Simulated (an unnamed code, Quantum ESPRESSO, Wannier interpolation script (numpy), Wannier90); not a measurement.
# Fe4N: anomalous Hall and Nernst conductivities from Wannier functions, part 3 of 4

How large a transverse current does the Berry curvature of Fe4N drive, and how does it follow the filling?

Quantum ESPRESSO and Wannier90; PBE, plane waves, spinors with spin–orbit coupling; Wannier interpolation.

So far. Step 2 (The state with spin–orbit coupling): The run ends ferromagnetic, in the typed pattern.

## 9. Berry-phase sums

Level of this step: Wannier interpolation of PBE plane-wave DFT on spinors with spin-orbit coupling, PseudoDojo norm-conserving fully relativistic potentials; rigid bands, intrinsic parts; majority spin along the axis (Wannier interpolation script (numpy)).

The Berry curvature peaks sharply where spin–orbit coupling splits states near the Fermi energy, so the sum is repeated on finer meshes, and a temperature smooths the occupation step.

A script takes Wannier90's subspace and gauge as they are, with no iterations of its own, and reads the exact spin matrices. Pairs of states closer than 0.02 eV are damped in the spin and orbital sums (the key broadening serves the optics alone). Meshes are rounded to multiples of the Wannier mesh, and the results are averaged over the point group, which imposes its zeros and equalities. Vectors are given as (σ_yz, σ_zx, σ_xy). The axis is that of the majority spin, which the programs print as a positive magnetization (up less down electrons); the magnetic moment of electrons points against their spin, so papers that count along it give the other sign.

File berry.in:

```
seed = w
model = wannier90
reduce_mesh = true
fermi_energy = 19.10597
temperature = 300
threads = 16
electrons = 37
moments = 0.000 -0.000 1.967  -0.000 0.000 1.967  -0.000 -0.000 1.967  -0.000 -0.000 2.667  0.000 -0.000 0.034
meshes = 28 28 28  56 56 56  84 84 84
outer_window = 0.5 71.98
frozen_window = 0.5 22.11
broadening = 0.2
plane = -0.5 -0.5 -0.0  1 0 0  0 1 0
plane_points = 61
node_window = 0.2
node_mesh = 10
```

On the command line:

```
python berry.py berry.in
```

The program printed:

```text
Wannier interpolation of Berry-phase quantities

 bands 162, functions 80, k-points 64 (4 4 4), neighbours 6
 states in the outer window: 152 to 161; frozen: 48 to 51
 subspace: Omega_I = 41.0921 A^2 [...]; least singular value of the projections 2.39e-01; [...]; share on the trial orbitals 0.9876
 total spread 53.3284 A^2
   n      centre (A)                     spread (A^2)
   1   -0.2081    2.3731    2.0300     0.8093
   2    0.1002    1.2433    1.7703     0.7784
   3   -0.1046    1.9372    1.2275     0.8179
   4    0.0720    1.7871    2.4615     0.7933
   5    0.5397    1.9105    1.8964     0.8625
   6   -0.5360    1.8333    1.8362     0.8516
[...]
sums are averaged over 16 operations of the point group (8 with time reversal)
 Fermi level of the model for 37 electrons at 300 K: 19.1194 eV (+13 meV from the typed one)
 model ready after 25 s

 anomalous Hall conductivity at the Fermi level (S/cm)
   mesh            T = 0: yz          zx          xy    |  T: yz          zx          xy       seconds   points summed
   28   28   28          0.0         0.0     -1601.5  |         0.0         0.0     -1171.4      35.4     21952
   56   56   56          0.0         0.0     -1482.8  |         0.0         0.0     -1331.6      29.6     18432
   84   84   84          0.0         0.0     -1589.6  |         0.0         0.0     -1264.0      71.3     46464
 mesh 28 28 28: spin Hall z:xy x:yz y:zx      -1.6     -77.5     -81.0; orbital    1998.1    2044.8    2063.2; Nernst   0.000   0.000  -2.652
 mesh 56 56 56: spin Hall z:xy x:yz y:zx     -19.4     -52.3     -84.4; orbital    1993.8    2045.8    2082.2; Nernst   0.000   0.000  -1.719
 mesh 84 84 84: spin Hall z:xy x:yz y:zx     -22.5     -58.6     -92.0; orbital    1987.6    2033.8    2072.9; Nernst   0.000   0.000  -2.537
 largest part removed by the averaging on the shifted mesh 28 28 28 (noise of model and mesh): ahc 63, shc 20, ohc 56

 at the Fermi level, T = 300 K: states below 37.000, density of states 6.806 /eV a cell
 anomalous Nernst conductivity yz zx xy (A/(m K)):     0.000     0.000    -2.537
 plasma energies xx yy zz (eV):    4.123    4.123    4.138
 spin moment of the model (muB):    0.000    0.000    9.341
 orbital moment about the atoms (muB):   0.0000   0.0000   0.2885
 spin Hall conductivity ((hbar/e) S/cm); rows current, columns field
   x         0.0        0.0        0.0
             0.0        0.0      -58.6
             0.0       92.0        0.0
   y         0.0        0.0       58.6
             0.0        0.0        0.0
           -92.0        0.0        0.0
   z         0.0      -22.5        0.0
            22.5        0.0        0.0
             0.0        0.0        0.0
 orbital (atom-centred) Hall conductivity ((hbar/e) S/cm); rows current, columns field
   x         0.0        0.0        0.0
             0.0        0.0     2033.8
             0.0    -2072.9        0.0
   y         0.0        0.0    -2033.8
             0.0        0.0        0.0
          2072.9        0.0        0.0
   z         0.0     1987.6        0.0
         -1987.6        0.0        0.0
             0.0        0.0        0.0
[...]
curvature map on 61 x 61 points: largest |Omega| x y z (A^2)     2485.1     2923.8      141.1

 touching points of neighbouring bands within 0.2 eV: 40 found (49 s; the search isn't exhaustive)
    k (fractional)              lower band  E-EF (eV)  Chern number
  -0.2951  -0.3413   0.0000       37      -0.028 line or unresolved
   0.2067  -0.1767   0.2146       36       0.063 line or unresolved
   0.2212   0.2251   0.2156       36       0.068 line or unresolved
  -0.0031  -0.0068   0.0152       38       0.160 line or unresolved
  -0.3300  -0.3181  -0.3336       36      -0.072 line or unresolved
   0.2380  -0.2700  -0.0953       38       0.032 line or unresolved
  -0.3498  -0.2922   0.0003       37      -0.029 line or unresolved
   0.2866   0.2327  -0.0882       38       0.031 line or unresolved
   0.2349   0.2876  -0.0864       38       0.029 line or unresolved
  -0.2182  -0.3579  -0.0038       38       0.044 line or unresolved
  -0.2788   0.2331  -0.0932       38       0.033 line or unresolved
   0.4512  -0.1547   0.4986       37      -0.036 line or unresolved
   0.2014  -0.2295  -0.1469       38       0.075 line or unresolved
   0.2983   0.3213  -0.0016       37      -0.021 line or unresolved
  -0.4077  -0.1743  -0.0027       38       0.116 line or unresolved
  -0.4298   0.1593  -0.1166       37       0.163 line or unresolved
   0.4297  -0.1606  -0.1141       37       0.160 line or unresolved
  -0.1611  -0.4321  -0.1134       37       0.157 line or unresolved
  -0.3016   0.1282   0.1851       37       0.055 line or unresolved
  -0.2851   0.4074  -0.2801       38       0.025       +1
   0.3154   0.3158  -0.0480       36      -0.031 line or unresolved
  -0.2264   0.2012  -0.1490       38       0.076 line or unresolved
  -0.1987  -0.1967   0.1679       37       0.059 line or unresolved
  -0.1281  -0.3074   0.1842       37       0.058 line or unresolved
  -0.1277   0.3547   0.1516       38       0.111 line or unresolved
  -0.0479   0.0441   0.2320       38       0.171 line or unresolved
   0.0371   0.1531  -0.1720       38       0.158 line or unresolved
  -0.1688   0.0177   0.1449       38       0.173 line or unresolved
  -0.1815  -0.1853  -0.2724       37       0.071 line or unresolved
   0.0000   0.4978  -0.2775       37      -0.079 line or unresolved
  -0.3268  -0.3209  -0.3092       37      -0.017 line or unresolved
  -0.3235  -0.3244  -0.0397       36      -0.042 line or unresolved
  -0.3192   0.3186  -0.0446       36      -0.036 line or unresolved
   0.2770   0.1478  -0.1950       37       0.054 line or unresolved
  -0.3199   0.3172   0.0442       36      -0.038 line or unresolved
   0.1462   0.3206  -0.1594       37       0.075 line or unresolved
   0.0071   0.4971  -0.4996       36      -0.004 line or unresolved
  -0.1020   0.2555  -0.2554       38       0.035 line or unresolved
  -0.2900   0.3610  -0.0013       37      -0.035 line or unresolved
   0.4920   0.4987  -0.1277       37       0.031 line or unresolved

 done after 243 s
```

Elapsed: 4.1 min, on 16 threads of Arm Neoverse V2, shared host; peak memory 1.1 GiB; 39 min of CPU time.

The model follows the run's bands within 1.5 eV of the Fermi energy to 7.1 meV r.m.s. and 89 meV at worst, inside the 50 and 400 meV that were set as limits.

On the meshes from coarse to fine the Hall conductivity along the spin axis at 300 K reads -1171, -1332 and -1264 S/cm. The last step changes it by about 5 %.

On the meshes from coarse to fine the spin Hall component z:xy at 300 K reads -2, -19 and -22 (hbar/e) S/cm. The value is small, and the last step changes it by about 3.

T = 300 K, mesh [84, 84, 84]. Table of anomalous Hall conductivity, xy by shift of the Fermi energy, zero at the neutral filling:

shift of the Fermi energy (eV), anomalous Hall conductivity, xy (S/cm) and a bar from the least value:
```
    -1.50       -433 ####################
    -1.40      -1129 ######
    -1.30       -650 ###############
    -1.20       -100 ##########################
    -1.10         93 ##############################
    -1.00       -158 #########################
    -0.90       -603 ################
    -0.80       -442 ###################
    -0.65       -696 ##############
    -0.55       -375 #####################
    -0.45       -233 ########################
    -0.35       -151 #########################
    -0.25       -504 ##################
    -0.15      -1386 #
    -0.05      -1423 
     0.00      -1264 ###
     0.05      -1058 #######
     0.15       -820 ############
     0.25       -760 #############
     0.35       -618 ################
     0.45       -596 ################
     0.55       -717 ##############
     0.65       -553 #################
     0.80       -553 #################
     0.90       -681 ###############
     1.00       -384 #####################
     1.10       -249 #######################
     1.20       -187 ########################
     1.30       -672 ###############
     1.40       -749 #############
     1.50       -203 ########################
```

T = 300 K, mesh [84, 84, 84]. Spin Hall conductivity, z:xy against shift of the Fermi energy, zero at the neutral filling:

```csv
shift of the Fermi energy (eV),"spin Hall conductivity, z:xy ((hbar/e) S/cm)"
-1.50,-232
-1.40,-366
-1.30,-174
-1.20,23.9
-1.10,99.6
-1.00,249
-0.90,417
-0.80,95.8
-0.65,-108
-0.55,-114
-0.45,-32.3
-0.35,49.7
-0.25,-13.4
-0.15,-159
-0.05,-60.9
0.00,-22.5
0.05,-87.4
0.15,-154
0.25,-208
0.35,-179
0.45,-57.9
0.55,-74.5
0.65,-128
0.80,-189
0.90,-244
1.00,-59.9
1.10,9.2
1.20,-5.2
1.30,-138
1.40,-82
1.50,152
```

Sign(Ω) log10(1 + |Ω|/Å²), Ω along z of the filled states over k along [1.0, 0.0, 0.0] and k along [0.0, 1.0, 0.0].

Ten even steps from '_' (-0.84) to '@' (2.02), each cell a mean:
```
@@@@##------------------------==----------------------##@@@@
@@%%##==--------------------====----------------------++##%%
======--..------------====--::::--====----------------------
------::------------====++==....==++====--------------------
----------::__..--==++++++++====++++**++==--::..::----------
----------::::::==++++==------========++++==--::::----------
--------------==++----------------------==++++==------------
--------====++++--------------------------==**++====--------
------====++++==----------------------------==++++====------
------====++++==----------------------------==++++++==------
======--..--++==----------------------------==++++::--======
--====--..--++------------------------------==++==::--====--
--==========++------------------------------==++++++====----
------====++++==----------------------------==++++====------
----------==++++----------------------------++++====--------
--------------==++==--------------------==++==--------------
----------::::--==++==================++++==----------------
----------::..::--==++++++++++**++++++++==----==::----------
------::------------========....==++====------------==------
++++====::------------========----====------------++++==++++
%%%%##------------------========--------------------==##%%@@
@@@@##--------------------==--==----------------------##@@@@
```
Columns: k along [1.0, 0.0, 0.0] from -0.5 to 0.5; rows upwards: k along [0.0, 1.0, 0.0] from -0.5 to 0.5.

Touching points found near the Fermi energy:

```csv
k1,k2,k3,lower band of the model,E - EF (eV),Chern number (0: line or unresolved)
-0.2951,-0.3413,0,37,-0.028,0
0.2067,-0.1767,0.2146,36,0.063,0
0.2212,0.2251,0.2156,36,0.068,0
-0.0031,-0.0068,0.0152,38,0.16,0
-0.33,-0.3181,-0.3336,36,-0.072,0
0.238,-0.27,-0.0953,38,0.032,0
-0.3498,-0.2922,3.00e-4,37,-0.029,0
0.2866,0.2327,-0.0882,38,0.031,0
0.2349,0.2876,-0.0864,38,0.029,0
-0.2182,-0.3579,-0.0038,38,0.044,0
-0.2788,0.2331,-0.0932,38,0.033,0
0.4512,-0.1547,0.4986,37,-0.036,0
0.2014,-0.2295,-0.1469,38,0.075,0
0.2983,0.3213,-0.0016,37,-0.021,0
-0.4077,-0.1743,-0.0027,38,0.116,0
-0.4298,0.1593,-0.1166,37,0.163,0
0.4297,-0.1606,-0.1141,37,0.16,0
-0.1611,-0.4321,-0.1134,37,0.157,0
-0.3016,0.1282,0.1851,37,0.055,0
-0.2851,0.4074,-0.2801,38,0.025,1
0.3154,0.3158,-0.048,36,-0.031,0
-0.2264,0.2012,-0.149,38,0.076,0
-0.1987,-0.1967,0.1679,37,0.059,0
-0.1281,-0.3074,0.1842,37,0.058,0
-0.1277,0.3547,0.1516,38,0.111,0
-0.0479,0.0441,0.232,38,0.171,0
0.0371,0.1531,-0.172,38,0.158,0
-0.1688,0.0177,0.1449,38,0.173,0
-0.1815,-0.1853,-0.2724,37,0.071,0
0,0.4978,-0.2775,37,-0.079,0
-0.3268,-0.3209,-0.3092,37,-0.017,0
-0.3235,-0.3244,-0.0397,36,-0.042,0
-0.3192,0.3186,-0.0446,36,-0.036,0
0.277,0.1478,-0.195,37,0.054,0
-0.3199,0.3172,0.0442,36,-0.038,0
0.1462,0.3206,-0.1594,37,0.075,0
0.0071,0.4971,-0.4996,36,-0.004,0
-0.102,0.2555,-0.2554,38,0.035,0
-0.29,0.361,-0.0013,37,-0.035,0
0.492,0.4987,-0.1277,37,0.031,0
```

Lorentzian half width 0.2 eV; sound only where both levels lie in the frozen window. Table of interband conductivity by photon energy:

```csv
photon energy (eV),Re xx = Re yy (S/cm),Re zz (S/cm),Re xy (S/cm),Im xy (S/cm)
0.0000,4275,4289,-489,0
0.2500,4029,4050,-355,-158
0.5000,4228,4259,-289,-152
0.7500,4279,4303,-266,-190
1.0000,4860,4865,-210,-225
1.2500,4881,4882,-145,-230
1.5000,4524,4523,-107,-215
1.7500,4433,4431,-69,-200
2.0000,4399,4394,-53,-168
2.2500,4742,4737,-70,-163
2.5000,5422,5416,-59,-185
2.7500,5926,5920,-32,-204
3.0000,6312,6311,23,-204
3.2500,6168,6171,55,-163
3.5000,5845,5846,63,-130
3.7500,5448,5449,59,-102
4.0000,5301,5297,47,-92
4.2500,5162,5158,46,-89
4.5000,4938,4936,54,-85
4.7500,4755,4752,58,-63
5.0000,4845,4843,46,-51
5.2500,5173,5175,28,-51
5.5000,5003,5006,25,-70
5.7500,5021,5026,49,-77
6.0000,5041,5047,69,-63
```

(Continued in part 4 of 4.)

[Logs and program files are shortened in this print: banners, set-up blocks, solver, clock and traceback lines can be left out without a mark of their own.]

[Logs are printed without paths, hosts, clocks, repeated set-up lines and the standing remarks that a program may print on its own settings, such as how far it seeks lower states.]

[Hosts, paths, dates, database ids (printed as entryN), source tags and the programs' standing remarks are cut or masked in the printed files.]

[Where a cell is said to come from a database of computed structures, the database is the Materials Project.]

[Lattice constants of own cells that a recipe calls measured were typed without a cited source.]

[This study's Quantum ESPRESSO runs used version 7.5.]
